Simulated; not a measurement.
# Stishovite: refractive index and group index below the absorption edge from a single oscillator

Stishovite, the rutile-type form of SiO₂, is met in shocked rocks and in high-pressure cells. Its refractive index turns an optical path into a thickness, and its group index gives the delay of a short pulse. Can two values of a computed spectrum, taken well below the absorption edge, fix a single oscillator that supplies both closer to the edge, and the static limit as well? The field lies along z, the fourfold axis. Starting structures of one or more of the runs came from the Crystallography Open Database.

| quantity | symbol | value | unit | origin |
| --- | --- | --- | --- | --- |
| origin of the cell | $\text{cell}$ | measured (diffraction) | – | structure |
| k-point mesh of the calculation | $\mathbf{k}$ | 6×6×8 | – | setting of the run |
| least direct gap | $E_g^{dir}$ | 5.638 | eV | computed [1] |
| first photon energy | $E_a$ | 1.4 | eV | chosen condition |
| ε₁ there | $\varepsilon_a$ | 3.6827 | – | computed [1] |
| second photon energy | $E_b$ | 2.8 | eV | chosen condition |
| ε₁ there | $\varepsilon_b$ | 3.7718 | – | computed [1] |
| photon energy of the prediction | $E_c$ | 4.5 | eV | chosen condition |
| static constant from the field response, local fields included | $\varepsilon_{LF}$ | 3.548 | – | computed [2] |

[1] Computed: unnamed code, DFT, PBE, plane-wave PAW, default files, scalar-relativistic, independent-particle optical response without local fields.

[2] Computed: unnamed code, DFT, PBE, plane-wave PAW, default files, scalar-relativistic, static field response by perturbation theory with local fields.

Constants: $hc$ = 1239.8 eV nm.

## A student's solution (contains a mistake)

> Below the edge the crystal acts as one oscillator, so $n-1$ is proportional to $1/(E_0^2-E^2)$, and $u=1/(n-1)$ is a straight line in $E^2$. With $n=\sqrt{\varepsilon_1}$,
>
> $$u_a=\frac{1}{\sqrt{3.6827}-1},\qquad u_b=\frac{1}{\sqrt{3.7718}-1},\qquad \sigma=\frac{u_a-u_b}{2.8^2-1.4^2}.$$
>
> The line reaches zero at $E=E_0$. Keeping all digits until the end,
>
> $$E_0=\sqrt{\frac{u_a+\sigma\times1.4^2}{\sigma}}=15.6\ \text{eV}.$$

## Polarisations add, refractive indices do not

The oscillator law holds for the susceptibility $n^2-1$, because the polarisations due to different transitions add. The index is the root of a sum.

A check on the second data point would have shown the slip. If the law for $n^2-1$ is drawn through the first point with $E_0=15.6$ eV, it rises by only about 0.07 up to the second. The data rise by $3.7718-3.6827=0.0891$.

The size of the error follows from

$$d\ln(n-1)=\frac{n+1}{2n}\,d\ln(n^2-1).$$

With $n$ near 1.9, the relative rise of $n-1$ is about three quarters of that of $n^2-1$. For $E\ll E_0$ the relative rise of an oscillator goes as $1/E_0^2$, so $E_0$ comes out some 15 % too high. In a thin gas, where $n\to1$, the factor becomes one and the slip does no harm.

## From the absorption spectrum to one oscillator

The starting point is the Kramers–Kronig relation. Below the edge $\varepsilon_2(E)=0$, so $\varepsilon_1=n^2$ and

$$n^2-1=\frac{2}{\pi}\int\frac{E'\varepsilon_2(E')}{E'^2-E^2}\,dE'.$$

The one approximation is to gather all absorption into a single line, $\varepsilon_2(E')=\frac{\pi}{2}E_d\,\delta(E'-E_0)$. The integral then gives the form of Wemple and DiDomenico,

$$n^2-1=\frac{E_dE_0}{E_0^2-E^2},$$

and its inverse is a straight line in $E^2$:

$$y=\frac{1}{n^2-1}=y_0-sE^2,\qquad y_0=\frac{E_0}{E_d},\qquad s=\frac{1}{E_0E_d}.$$

To see what $E_0$ means, expand the exact integral in $E^2$. With $M_r=\frac{2}{\pi}\int E'^r\varepsilon_2\,dE'$,

$$n^2-1=M_{-1}+M_{-3}E^2+\dots$$

The oscillator gives $E_d/E_0+(E_d/E_0^3)E^2+\dots$ Matching the two terms yields $E_0^2=M_{-1}/M_{-3}$. Thus $E_0$ is a mean position of the whole absorption, not the gap.

The sign of the model's error can also be derived. Let $x=E^2$ and

$$I_k=\frac{2}{\pi}\int\frac{E'\varepsilon_2\,dE'}{(E'^2-x)^k}.$$

Then $n^2-1=I_1$, its first derivative in $x$ is $I_2$ and its second is $2I_3$, so that

$$\frac{d^2}{dx^2}\frac{1}{I_1}=\frac{2(I_2^2-I_1I_3)}{I_1^3}\le0$$

by the Cauchy–Schwarz inequality. The exact curve of $y$ bends downwards. Beyond the two fitted points the straight line lies above it, and the predicted index is too low.

For the group index, $n_g=d(nE)/dE=n+E\,dn/dE$. Differentiating $n^2-1=1/(y_0-sE^2)$ gives $2n\,dn/dE=2sE(n^2-1)^2$, hence

$$n_g=n+\frac{(n^2-1)^2sE^2}{n}.$$

## The oscillator through two points

The inverse susceptibilities are

$$y_a=\frac{1}{3.6827-1}=0.37276,\qquad y_b=\frac{1}{3.7718-1}=0.36078.$$

Slope and intercept follow:

$$s=\frac{0.37276-0.36078}{2.8^2-1.4^2}=\frac{0.01198}{5.880}=0.002037\ \text{eV}^{-2},$$

$$y_0=0.37276+0.002037\times1.4^2=0.37675.$$

The small difference in the numerator limits the slope, and with it $E_0$, to about three figures. The two parameters are

$$E_0=\sqrt{\frac{0.37675}{0.002037}}=13.6\ \text{eV},\qquad E_d=\frac{1}{\sqrt{0.37675\times0.002037}}=36.1\ \text{eV}.$$

The oscillator lies at $13.6/5.638=2.41$ times the least direct gap. That gap is a distance between levels and does not mark the start of strong absorption. In this structure the two states that bound it, at the centre of the Brillouin zone, are both even under inversion, so a dipole transition between them is forbidden. Strong absorption begins at higher photon energies.

## Static limit, index and group index

At zero photon energy, with the lattice held still,

$$n^2(0)=1+\frac{1}{0.37675}=3.654.$$

The prediction is made at 4.5 eV, about four fifths of the computed gap, or $\lambda_c=1239.8/4.5=275.5$ nm. There $sE_c^2=0.002037\times4.5^2=0.04125$, and

$$n_c=\sqrt{1+\frac{1}{0.37675-0.04125}}=\sqrt{1+\frac{1}{0.3355}}=1.995,$$

$$n_g=1.995+\frac{(1.995^2-1)^2\times0.002037\times4.5^2}{1.995}=2.179.$$

| quantity | this estimate | held against | unit | estimate less reference |
| --- | --- | --- | --- | --- |
| index at the third energy, against the root of the computed ε₁ | 1.995 | 1.997 (a) | – | −0.0020 (−0.1 %) |
| group index, against a centred difference of the computed index curve | 2.179 | 2.192 (a) | – | −0.013 (−0.6 %) |
| static limit, against the computed ε∞ (independent particles) | 3.654 | 3.655 (a) | – | −0.0010 (−0.0 %) |
| oscillator energy, beside the highest peak of the computed ε₂ (a related, not identical, quantity) | 13.6 | 12.55 (a) | eV | +1.0 (+8.4 %) |

(a) Full calculation, as in [1].

## What the agreement shows

The references come from the same computed spectrum as the two inputs, so the comparison tests the shape of the oscillator and not the optics of real stishovite. The static limit agrees within rounding. The index at 4.5 eV is low by 0.002, with the sign derived above.

The group index is a harder test than its miss of 0.6 % suggests, since most of it is the index itself. The dispersion term alone is $2.179-1.995$, against $2.192-1.997$ in the full calculation. It is about 6 % short, because the lowest allowed transitions gain weight as the photon energy approaches them and a line at 13.6 eV cannot follow.

The highest peak of the computed $\varepsilon_2$ lies about 1 eV below $E_0$. The two need not coincide, as absorption above the peak also enters the mean.

For the real crystal, larger doubts lie in the spectrum. The field response with local fields gives a static constant of 3.548, lower than the independent-particle value of 3.655 by about 0.11. Functional, mesh and cutoff are the same, so local fields are the likely main cause. In the index this is about 0.03, over ten times the oscillator's miss at 4.5 eV. It is one contribution, not an error bar for the real crystal. The semilocal gap is also too small, which raises the computed index itself as well as its dispersion at a given wavelength; excitons, absent here, would return some strength towards the edge. No measured index is compared here, so the total error remains open and may well exceed 0.03. A thickness or a pulse delay worked out from these values carries that error in full.

## Where the single oscillator holds

The two parameters stand in for the computed electronic spectrum up to 4.5 eV, about four fifths of the least direct gap, if an error of several per cent in the dispersion term is acceptable. This fraction is no general rule: in a crystal whose least direct transition is allowed, strong absorption can start nearer to the gap and the single line can fail sooner. At higher photon energies the integral over the full $\varepsilon_2$, with excitons, must take over; where the crystal absorbs, the index is complex. For the real crystal the same form should be fitted to measured indices, at photon energies well above the lattice vibrations.

In the infrared the polar lattice lowers the index and needs an oscillator of its own. The parameters belong to one fixed structure: strong heating or compression calls for a new fit, and crystals only a few cells across need their own spectrum.

Wall times in the study that this comes from, which may hold more runs than are used here (PBE, SiO2, 6 atoms, k-mesh 6×6×8, cutoff 420 eV), all on 4 threads of Intel Xeon Platinum 8488C (Sapphire Rapids), shared host:

| run | dense mesh | wall time |
| --- | --- | --- |
| SCF and optical response | 6×6×8 | 11 s |
| dielectric response | – | 12 s |
